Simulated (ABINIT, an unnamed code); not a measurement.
# AlN (P6_3mc): elastic constants by linear response, part 2 of 3

Aim: elastic and dielectric response of AlN (P6_3mc).

ABINIT 10.8.3; DFT LDA, scalar-relativistic, plane waves, PseudoDojo norm-conserving pseudopotentials.

So far. Step 3 (Relaxing the cell and atoms): The volume changes by +0.0 % in this run and stands +0.0 % from the first cell.

The database entry behind the starting cell differs from later determinations by our own check (inner coordinate u about 0.002 short), so it need not match the best structure at ambient conditions.

## Step 6: Linear response at Γ

The derivative of the wavefunctions by k comes first, since the response to a field is built on it; then the field and the displacements that symmetry doesn't supply are solved at q = 0. Strain perturbations add the elastic and piezoelectric tensors.

It reads the wavefunctions written in step 4.

File dfpt_gamma.abi:

```
ndtset 2

# common to the responses
getwfk_filepath "gso_WFK"
kptopt 2
nqpt 1
qpt 0.0 0.0 0.0
asr 0
chneut 0

# d/dk
rfelfd1 2
rfdir1 1 1 1
iscf1 -3
tolwfr1 1.0d-20

# displacements, field, strain
rfphon2 1
rfatpol2 1 4
rfdir2 1 1 1
rfelfd2 3
getddk2 1
rfstrs2 3
tolvrs2 1.0d-10
prtwf2 0

# basis, mesh and filling
ecut 51.0
ecutsm 3.0
ngkpt 9 9 4
nshiftk 1
shiftk 0.0 0.0 0.5
istwfk *1
occopt 1
nband 8
nstep 100
diemac 9.0
prtebands 0
prtgsr 0
useylm 1

# cell and atoms
acell 3*1.0 Angstrom
rprim 
    3.110720837 0.0 0.0
    -1.555360418 2.693963269 0.0
    0.0 0.0 4.988301639
ntypat 2
znucl 13 7
natom 4
typat 1 1 2 2
xred 
    1/3 2/3 -0.0007202130
    2/3 1/3 0.4992797870
    1/3 2/3 0.3807202130
    2/3 1/3 0.8807202130
pp_dirpath "./pseudo"
pseudos "Al.upf, N.upf"
```

Started as:

```console
$ OMP_NUM_THREADS=1 mpirun -n 8 abinit dfpt_gamma.abi > dfpt_gamma.log
```

Numbers of over 12 decimals in the logs are rounded to 6 here.

dfpt_gamma.abo, the main output file:

```text
[banners, grids, parts of the stress and lines that vanish by symmetry left out]
- input  file    -> dfpt_gamma.abi
- output file    -> dfpt_gamma.abo
- root for input  files -> dfpt_gammai
[...]
DATASET    1 : space group P6_3 m c (#186); Bravais hP (primitive hexag.)
[...]
nfft =      102400          nkpt =         162
[...]
DATASET    2 : space group P6_3 m c (#186); Bravais hP (primitive hexag.)
[...]
nfft =      102400          nkpt =         162
[...]
== DATASET  1 ==================================================================
[...]
cutoff_energies: {ecut:  51.0, pawecutdg:  -1.0, }
[...]
-  7.00000   5.00000  180309                  znucl, zion, pspdat
[...]
Perturbation : derivative vs k along direction   1
[...]
-ETOT  1  -24.517859682550     -2.452E+01 1.299E+01 0.000E+00
 ETOT  2  -24.636959912289     -1.191E-01 2.123E-01 0.000E+00
 ETOT  3  -24.638717591449     -1.758E-03 5.653E-04 0.000E+00
 ETOT  4  -24.638755714642     -3.812E-05 3.379E-05 0.000E+00
 ETOT  5  -24.638756740000     -1.025E-06 8.959E-07 0.000E+00
[...]
At SCF step   16   max residual=  9.93E-21 < tolwfr=  1.00E-20 =>converged.
[...]
Perturbation : derivative vs k along direction   2
[...]
-ETOT  1  -24.516949425573     -2.452E+01 1.299E+01 0.000E+00
[...]
At SCF step   16   max residual=  9.93E-21 < tolwfr=  1.00E-20 =>converged.
[...]
Perturbation : derivative vs k along direction   3
[...]
-ETOT  1  -7.146706     -7.147E+00 1.769E-01 0.000E+00
[...]
At SCF step   15   max residual=  9.94E-21 < tolwfr=  1.00E-20 =>converged.
[...]
1        1       1.6024965115    0.0000000000
     1        2      -0.5551210753   -0.0000000000
     1        3       0.0000000000    0.0000000000
     2        1      -0.5551210753   -0.0000000000
     2        2       0.9614979071    0.0000000000
     2        3       0.0000000000    0.0000000000
     3        1       0.0000000000    0.0000000000
     3        2       0.0000000000    0.0000000000
     3        3       0.9807890296   -0.0000000000
[...]
== DATASET  2 ==================================================================
[...]
cutoff_energies: {ecut:  51.0, pawecutdg:  -1.0, }
[...]
Perturbation : displacement of atom   1   along direction   1
[...]
-ETOT  1   5.535377     -1.927E+01 1.231E-01 5.907E+02
[...]
At SCF step   10       vres2   =  5.67E-11 < tolvrs=  1.00E-10 =>converged.
[...]
Perturbation : displacement of atom   1   along direction   3
[...]
-ETOT  1   20.225912425300     -6.959E+01 6.703E-01 1.023E+04
[...]
At SCF step   13       vres2   =  3.87E-12 < tolvrs=  1.00E-10 =>converged.
[...]
Perturbation : displacement of atom   3   along direction   1
[...]
-ETOT  1   8.521579     -1.252E+03 1.491E+00 7.995E+03
[...]
At SCF step   11       vres2   =  9.42E-11 < tolvrs=  1.00E-10 =>converged.
[...]
Perturbation : displacement of atom   3   along direction   3
[...]
-ETOT  1   31.133563614094     -3.291E+03 3.061E+00 1.290E+05
[...]
At SCF step   12       vres2   =  2.95E-11 < tolvrs=  1.00E-10 =>converged.
[...]
Perturbation : homogeneous electric field along direction   1
[...]
-ETOT  1  -113.34853624064     -1.133E+02 1.181E+01 1.357E+04
[...]
Perturbation : homogeneous electric field along direction   3
[...]
-ETOT  1  -35.239649034159     -3.524E+01 2.899E+00 3.414E+03
[...]
-ETOT  1   10.977987396408     -1.986E+01 1.338E+02 2.152E+04
[...]
-ETOT  1   10.982391592515     -1.986E+01 9.661E+01 2.153E+04
[...]
-ETOT  1   10.812752015167     -2.175E+01 9.360E+00 2.100E+04
[...]
-ETOT  1   1.629010     -1.384E+01 2.503E+00 1.923E+03
[...]
-ETOT  1   1.628875     -1.384E+01 4.071E+00 1.923E+03
[...]
At SCF step    9       vres2   =  1.20E-11 < tolvrs=  1.00E-10 =>converged.
[...]
-ETOT  1   2.345478     -1.489E+01 1.910E+01 4.078E+03
[...]
ETOT  8   1.674489     -5.632E-10 1.037E-11 1.945E-09
 ETOT  9   1.674489     -1.970E-12 6.583E-13 6.424E-11
 At SCF step    9       vres2   =  6.42E-11 < tolvrs=  1.00E-10 =>converged.
[...]
Dielectric tensor, in cartesian coordinates,
[...]
1    6   1    6         4.4028263654        -0.0000000000
   1    6   2    6         0.0000000006        -0.0000000000
   1    6   3    6        -0.0000000000        -0.0000000000
   2    6   1    6         0.0000000006        -0.0000000000
   2    6   2    6         4.4028263656        -0.0000000000
   2    6   3    6        -0.0000000000        -0.0000000000
   3    6   1    6        -0.0000000000        -0.0000000000
   3    6   2    6        -0.0000000000        -0.0000000000
   3    6   3    6         4.6154526951        -0.0000000000
  Effective charges, in cartesian coordinates,
[...]
1    1   1    6         2.5129859804         0.0000000000
   2    1   1    6         0.0000000000         0.0000000000
   3    1   1    6         0.0000000000         0.0000000000
   1    2   1    6         2.5129859804         0.0000000000
   2    2   1    6        -0.0000000000         0.0000000000
[...]
Effective charges, in cartesian coordinates,
[...]
Rigid-atom elastic tensor , in cartesian coordinates,
[...]
2    4   2    7        -0.1879083521         0.0000000000
   2    4   3    7         0.0000000000         0.0000000000
   2    4   1    8         0.0934512889         0.0000000000
   2    4   2    8         0.0000000093         0.0000000000
   2    4   3    8        -0.0000000064         0.0000000000
   3    4   1    7         0.0971278464         0.0000000000
[...]
Rigid-atom proper piezoelectric tensor, in cartesian coordinates,
[...]
3    6   2    8        -0.0000000000         0.0000000000
   3    6   3    8        -0.0000000001         0.0000000000
  Phonon wavevector (reduced coordinates) :  0.00000  0.00000  0.00000
 Phonon energies in Hartree :
[...]
Phonon frequencies in cm-1    :
-  2.457990E-01  2.458001E-01  3.443544E-01  2.415323E+02  2.415323E+02
-  5.390223E+02  6.002365E+02  6.408420E+02  6.408420E+02  6.546118E+02
-  6.546118E+02  7.128182E+02
  Phonon at Gamma, with non-analyticity in the
[...]
Phonon energies in Hartree :
[...]
Phonon frequencies in cm-1    :
-  2.457990E-01  2.507800E-01  3.443544E-01  2.415323E+02  2.415323E+02
-  5.390223E+02  6.002365E+02  6.408420E+02  6.408420E+02  6.546118E+02
-  7.128182E+02  8.915481E+02
  Phonon at Gamma, with non-analyticity in the
[...]
Phonon energies in Hartree :
[...]
Phonon frequencies in cm-1    :
-  2.458001E-01  2.507790E-01  3.443544E-01  2.415323E+02  2.415323E+02
-  5.390223E+02  6.002365E+02  6.408420E+02  6.408420E+02  6.546118E+02
-  7.128182E+02  8.915481E+02
  Phonon at Gamma, with non-analyticity in the
[...]
Phonon energies in Hartree :
[...]
Phonon frequencies in cm-1    :
-  2.457990E-01  2.458001E-01  3.464125E-01  2.415323E+02  2.415323E+02
-  5.390223E+02  6.408420E+02  6.408420E+02  6.546118E+02  6.546118E+02
-  7.128182E+02  8.690488E+02
[...]
fcart2     0.0000000000E+00  0.0000000000E+00  0.0000000000E+00
           strten2     0.0000000000E+00  0.0000000000E+00  0.0000000000E+00
================================================================================
```

Numbers from this step:

```
miss of the charge sum rule                                       : 0.001188 e
largest acoustic frequency at the zone centre before the sum rule : 0.34 cm⁻¹
highest optical zone-centre mode (no LO-TO term)                  : 712.8 cm⁻¹
lowest optical zone-centre mode                                   : 241.5 cm⁻¹
mean high-frequency dielectric constant                           : 4.474
largest Born charge in size (third of the trace)                  : 2.566 e
```

Born charge (rows field, columns displacement), before the sum rule (e), principal values of the symmetric part by kind of site:

```
atom  atoms with these values    low  middle   high   mean
 Al1                        2   2.51    2.51   2.67   2.57
  N3                        2  -2.67   -2.51  -2.51  -2.57
```

In full for N3:

```
-2.51  0.00  0.00
 0.00 -2.51  0.00
 0.00  0.00 -2.67
```

High-frequency dielectric tensor:

```
4.40 0.00 0.00
0.00 4.40 0.00
0.00 0.00 4.62
```

The acoustic modes at Γ come out as far as 0.3 cm⁻¹ from zero, where they should vanish, a small numerical error; the Born charges miss their sum rule by 0.0012 e, which is good.

## Step 7: Modes with the sum rule

anaddb reads the merged derivatives, imposes the acoustic sum rule and charge neutrality, and adds the LO-TO term along chosen directions. Relaxed-ion constants follow from the clamped ones, the internal strain and the force constants.

File anaddb.abi:

```
ddb_filepath "gamma_DDB"
output_file "anaddb.abo"
outdata_prefix "anaddb"
asr 1
chneut 1
enunit 2
eivec 1
nph1l 1
qph1l 0.0 0.0 0.0 1.0
dieflag 3
nph2l 3
qph2l 
    1.0 0.0 0.0 0.0
    0.0 0.0 1.0 0.0
    1.0 1.0 1.0 0.0
elaflag 3
instrflag 1
piezoflag 3
```

File mrgddb.in:

```
gamma_DDB
merged
2
dfpt_gammao_DS2_DDB
gso_DDB
```

Started as:

```console
$ mrgddb < mrgddb.in > mrgddb.log
$ OMP_NUM_THREADS=1 anaddb anaddb.abi > anaddb.log
```

anaddb.abo, the main output file:

```text
[banners, grids, parts of the stress and lines that vanish by symmetry left out]
-outvars_anaddb: echo values of input variables ----------------------

 Flags :
[...]
Dielectric Tensor and Effective Charges
[...]
Effective charge tensors after
[...]
Phonon wavevector (reduced coordinates) :  0.00000  0.00000  0.00000
 Phonon energies in Hartree :
[...]
Phonon energies in meV     :
-  0.000000E+00  0.000000E+00  0.000000E+00  2.994617E+01  2.994617E+01
-  6.683024E+01  7.441982E+01  7.945427E+01  7.945427E+01  8.116151E+01
-  8.116151E+01  8.837817E+01
 Phonon frequencies in cm-1    :
-  0.000000E+00  0.000000E+00  0.000000E+00  2.415322E+02  2.415322E+02
-  5.390223E+02  6.002363E+02  6.408419E+02  6.408419E+02  6.546118E+02
-  6.546118E+02  7.128180E+02
 Phonon frequencies in Thz     :
-  0.000000E+00  0.000000E+00  0.000000E+00  7.240952E+00  7.240952E+00
-  1.615948E+01  1.799463E+01  1.921196E+01  1.921196E+01  1.962477E+01
-  1.962477E+01  2.136975E+01
 Phonon energies in Kelvin  :
-  0.000000E+00  0.000000E+00  0.000000E+00  3.475109E+02  3.475109E+02
-  7.755328E+02  8.636062E+02  9.220286E+02  9.220286E+02  9.418403E+02
-  9.418403E+02  1.025586E+03
[...]
-  1  0.00000000E+00  0.00000000E+00  2.58687299E-03
-     0.00000000E+00  0.00000000E+00  0.00000000E+00
-  2  0.00000000E+00  0.00000000E+00  2.58687299E-03
-     0.00000000E+00  0.00000000E+00  0.00000000E+00
-  3  0.00000000E+00  0.00000000E+00  2.58687303E-03
-     0.00000000E+00  0.00000000E+00  0.00000000E+00
-  4  0.00000000E+00  0.00000000E+00  2.58687303E-03
-     0.00000000E+00  0.00000000E+00  0.00000000E+00
[...]
-  1  2.02416316E-07 -2.58687295E-03  0.00000000E+00
-     0.00000000E+00  0.00000000E+00  0.00000000E+00
-  2  2.02416316E-07 -2.58687295E-03  0.00000000E+00
-     0.00000000E+00  0.00000000E+00  0.00000000E+00
-  3  2.02416328E-07 -2.58687310E-03  0.00000000E+00
-     0.00000000E+00  0.00000000E+00  0.00000000E+00
-  4  2.02416328E-07 -2.58687310E-03  0.00000000E+00
-     0.00000000E+00  0.00000000E+00  0.00000000E+00
[...]
-  1  2.58687295E-03  2.02417767E-07  0.00000000E+00
-     0.00000000E+00  0.00000000E+00  0.00000000E+00
-  2  2.58687295E-03  2.02417767E-07  0.00000000E+00
-     0.00000000E+00  0.00000000E+00  0.00000000E+00
-  3  2.58687310E-03  2.02417779E-07  0.00000000E+00
-     0.00000000E+00  0.00000000E+00  0.00000000E+00
-  4  2.58687310E-03  2.02417779E-07  0.00000000E+00
-     0.00000000E+00  0.00000000E+00  0.00000000E+00
[...]
-  1  1.72802778E-03  2.06668187E-03  0.00000000E+00
-     0.00000000E+00  0.00000000E+00  0.00000000E+00
-  2 -1.72802778E-03 -2.06668187E-03  0.00000000E+00
-     0.00000000E+00  0.00000000E+00  0.00000000E+00
[...]
-     1         -0.000000     0.000000    -0.000000     0.000000
-     2         -0.000000     0.000000     0.000000     0.000000
-     3         -0.000000    -0.000000     0.000000     0.000000
-     4         -0.000000    -0.000000    -0.000000     0.000000
-     5          0.000000     0.000000     0.000000     0.000000
[...]
-     8         -0.000000    -0.000000     0.000000     0.000000
[...]
-   1     Real    0.0000E+00  0.0000E+00  0.0000E+00  0.0000E+00  0.0000E+00  0.0000E+00  0.0000E+00
[...]
-   2     Real    0.0000E+00  0.0000E+00  0.0000E+00  0.0000E+00  0.0000E+00  0.0000E+00  0.0000E+00
[...]
-   3     Real    0.0000E+00  0.0000E+00  0.0000E+00  0.0000E+00  0.0000E+00  0.0000E+00  0.0000E+00
[...]
-   4     Real    0.0000E+00  0.0000E+00  0.0000E+00  0.0000E+00  0.0000E+00  0.0000E+00  0.0000E+00
[...]
-   5     Real    0.0000E+00  0.0000E+00  0.0000E+00  0.0000E+00  0.0000E+00  0.0000E+00  0.0000E+00
[...]
-   8     Real    0.0000E+00  0.0000E+00  0.0000E+00  0.0000E+00  0.0000E+00  0.0000E+00  0.0000E+00
[...]
-   9     Real    0.0000E+00  0.0000E+00  0.0000E+00  0.0000E+00  0.0000E+00  0.0000E+00  0.0000E+00
[...]
-  10     Real    3.1687E-04  4.3477E-04  0.0000E+00  3.7117E-04  0.0000E+00  0.0000E+00  7.5164E-04
[...]
-  11     Real    4.3477E-04  3.1687E-04  0.0000E+00 -3.7117E-04  0.0000E+00  0.0000E+00  7.5164E-04
[...]
Phonon at Gamma, with non-analyticity in the
[...]
Phonon energies in Hartree :
[...]
Phonon energies in meV     :
[...]
-  8.837817E+01  1.105360E+02
 Phonon frequencies in cm-1    :
[...]
-  7.128180E+02  8.915327E+02
 Phonon frequencies in Thz     :
[...]
-  2.136975E+01  2.672748E+01
 Phonon energies in Kelvin  :
[...]
-  1.025586E+03  1.282717E+03
[...]
Phonon at Gamma, with non-analyticity in the
[...]
Phonon energies in Hartree :
[...]
Phonon energies in meV     :
[...]
-  8.837817E+01  1.077467E+02
 Phonon frequencies in cm-1    :
[...]
-  7.128180E+02  8.690354E+02
 Phonon frequencies in Thz     :
[...]
-  2.136975E+01  2.605303E+01
 Phonon energies in Kelvin  :
[...]
-  1.025586E+03  1.250348E+03
[...]
-  4  0.00000000E+00 -2.58687310E-03  0.00000000E+00
-     0.00000000E+00  0.00000000E+00  0.00000000E+00
[...]
-  1  2.58687295E-03  0.00000000E+00  0.00000000E+00
-     0.00000000E+00  0.00000000E+00  0.00000000E+00
-  2  2.58687295E-03  0.00000000E+00  0.00000000E+00
-     0.00000000E+00  0.00000000E+00  0.00000000E+00
-  3  2.58687310E-03  0.00000000E+00  0.00000000E+00
-     0.00000000E+00  0.00000000E+00  0.00000000E+00
-  4  2.58687310E-03  0.00000000E+00  0.00000000E+00
-     0.00000000E+00  0.00000000E+00  0.00000000E+00
[...]
-  1  1.72803130E-03  2.06667892E-03  0.00000000E+00
-     0.00000000E+00  0.00000000E+00  0.00000000E+00
[...]
Phonon at Gamma, with non-analyticity in the
[...]
Phonon energies in Hartree :
[...]
Phonon energies in meV     :
-  0.000000E+00  0.000000E+00  0.000000E+00  2.994617E+01  2.994617E+01
-  6.683024E+01  7.665195E+01  7.945427E+01  7.945427E+01  8.116151E+01
-  8.837817E+01  1.096919E+02
 Phonon frequencies in cm-1    :
-  0.000000E+00  0.000000E+00  0.000000E+00  2.415322E+02  2.415322E+02
-  5.390223E+02  6.182397E+02  6.408419E+02  6.408419E+02  6.546118E+02
-  7.128180E+02  8.847247E+02
 Phonon frequencies in Thz     :
-  0.000000E+00  0.000000E+00  0.000000E+00  7.240952E+00  7.240952E+00
-  1.615948E+01  1.853436E+01  1.921196E+01  1.921196E+01  1.962477E+01
-  2.136975E+01  2.652338E+01
 Phonon energies in Kelvin  :
-  0.000000E+00  0.000000E+00  0.000000E+00  3.475109E+02  3.475109E+02
-  7.755328E+02  8.895090E+02  9.220286E+02  9.220286E+02  9.418403E+02
-  1.025586E+03  1.272921E+03
[...]
-  3  2.84383011E-03 -2.42743958E-03  0.00000000E+00
-     0.00000000E+00  0.00000000E+00  0.00000000E+00
-  4 -2.84383011E-03  2.42743958E-03  0.00000000E+00
-     0.00000000E+00  0.00000000E+00  0.00000000E+00
[...]
Direction                     Dielectric constant
[...]
Elastic Tensor (clamped ion) (unit:10^2GP):
[...]
Elastic Tensor (relaxed ion) (unit:10^2GP):
[...]
Calculation of the tensor related to piezoelectric effetc
[...]
Proper piezoelectric constants (clamped ion) (unit:c/m^2)
[...]
Proper piezoelectric constants (relaxed ion) (unit:c/m^2)
[...]
-0.31100109     -0.00000000     -0.00000007
      0.00000000     -0.00000000      0.00000002
-
```

Read from the output:

| Item | Value |
| --- | --- |
| mean static dielectric constant | 8.669 |
| highest mode moved by the LO-TO term | 891.5 cm⁻¹ |

No LO-TO term; unit eigenvectors of the mass-weighted matrix, from anaddb's displacements. The modes at Γ (shares of kinetic energy by element, %):

```
mode  frequency (cm⁻¹)  Al %  N %
   1               0.0    66   34
   2               0.0    66   34
   3               0.0    66   34
   4             241.5    71   29
   5             241.5    71   29
   6             539.0   100    0
   7             600.2    34   66
   8             640.8    29   71
   9             640.8    29   71
  10             654.6    34   66
  11             654.6    34   66
  12             712.8     0  100
```

Displacements in mode 5 (241.5 cm⁻¹), the largest set to 1:
```
Al1  1.00 -0.84  0.00
Al2 -1.00  0.84  0.00
N3  -0.88  0.73  0.00
N4   0.88 -0.73  0.00
```

Displacements in mode 12 (712.8 cm⁻¹), the largest set to 1:
```
Al1  0.00  0.00  0.04
Al2  0.00  0.00 -0.04
N3   0.00  0.00  1.00
N4   0.00  0.00 -1.00
```

Static dielectric tensor (ions relaxed, fixed cell):

```
8.17 0.00 0.00
0.00 8.17 0.00
0.00 0.00 9.67
```

C, clamped ions (GPa):

```
436.3  87.0  53.0   0.0   0.0   0.0
 87.0 436.3  53.0   0.0   0.0   0.0
 53.0  53.0 431.7   0.0   0.0   0.0
  0.0   0.0   0.0 128.2   0.0   0.0
  0.0   0.0   0.0   0.0 128.2   0.0
  0.0   0.0   0.0   0.0   0.0 174.6
```

C, relaxed ions (GPa):

```
374.4 117.6  87.6   0.0   0.0   0.0
117.6 374.4  87.6   0.0   0.0   0.0
 87.6  87.6 355.3   0.0   0.0   0.0
  0.0   0.0   0.0 116.0   0.0   0.0
  0.0   0.0   0.0   0.0 116.0   0.0
  0.0   0.0   0.0   0.0   0.0 128.4
```

Piezoelectric e, clamped ions (C/m²). Tensor:

```
field along      xx      yy       zz      yz      xz  xy
          x       0       0        0       0  0.3262   0
          y       0       0        0  0.3262       0   0
          z  0.2519  0.2519  -0.3886       0       0   0
```

Piezoelectric e, relaxed ions (C/m²). Tensor:

```
field along       xx       yy     zz      yz      xz  xy
          x        0        0      0       0  -0.311   0
          y        0        0      0  -0.311       0   0
          z  -0.5855  -0.5855  1.462       0       0   0
```

Under pressure the printed tensor differs from the slope of stress against strain: the pressure of -5.8 GPa has been added to the upper 3×3 block of the two tables of C.

The rule moves no optical mode by more than 0.1 cm⁻¹.

[end of part 2 of 3]

[Host names and launcher messages were left out of these logs when they were recorded.]

[Logs are printed without paths, hosts, clocks, repeated set-up lines and the standing remarks that a program may print on its own settings, such as how far it seeks lower states.]

[Hosts, paths, dates, database ids (printed as entryN), source tags and the programs' standing remarks are cut or masked in the printed files.]
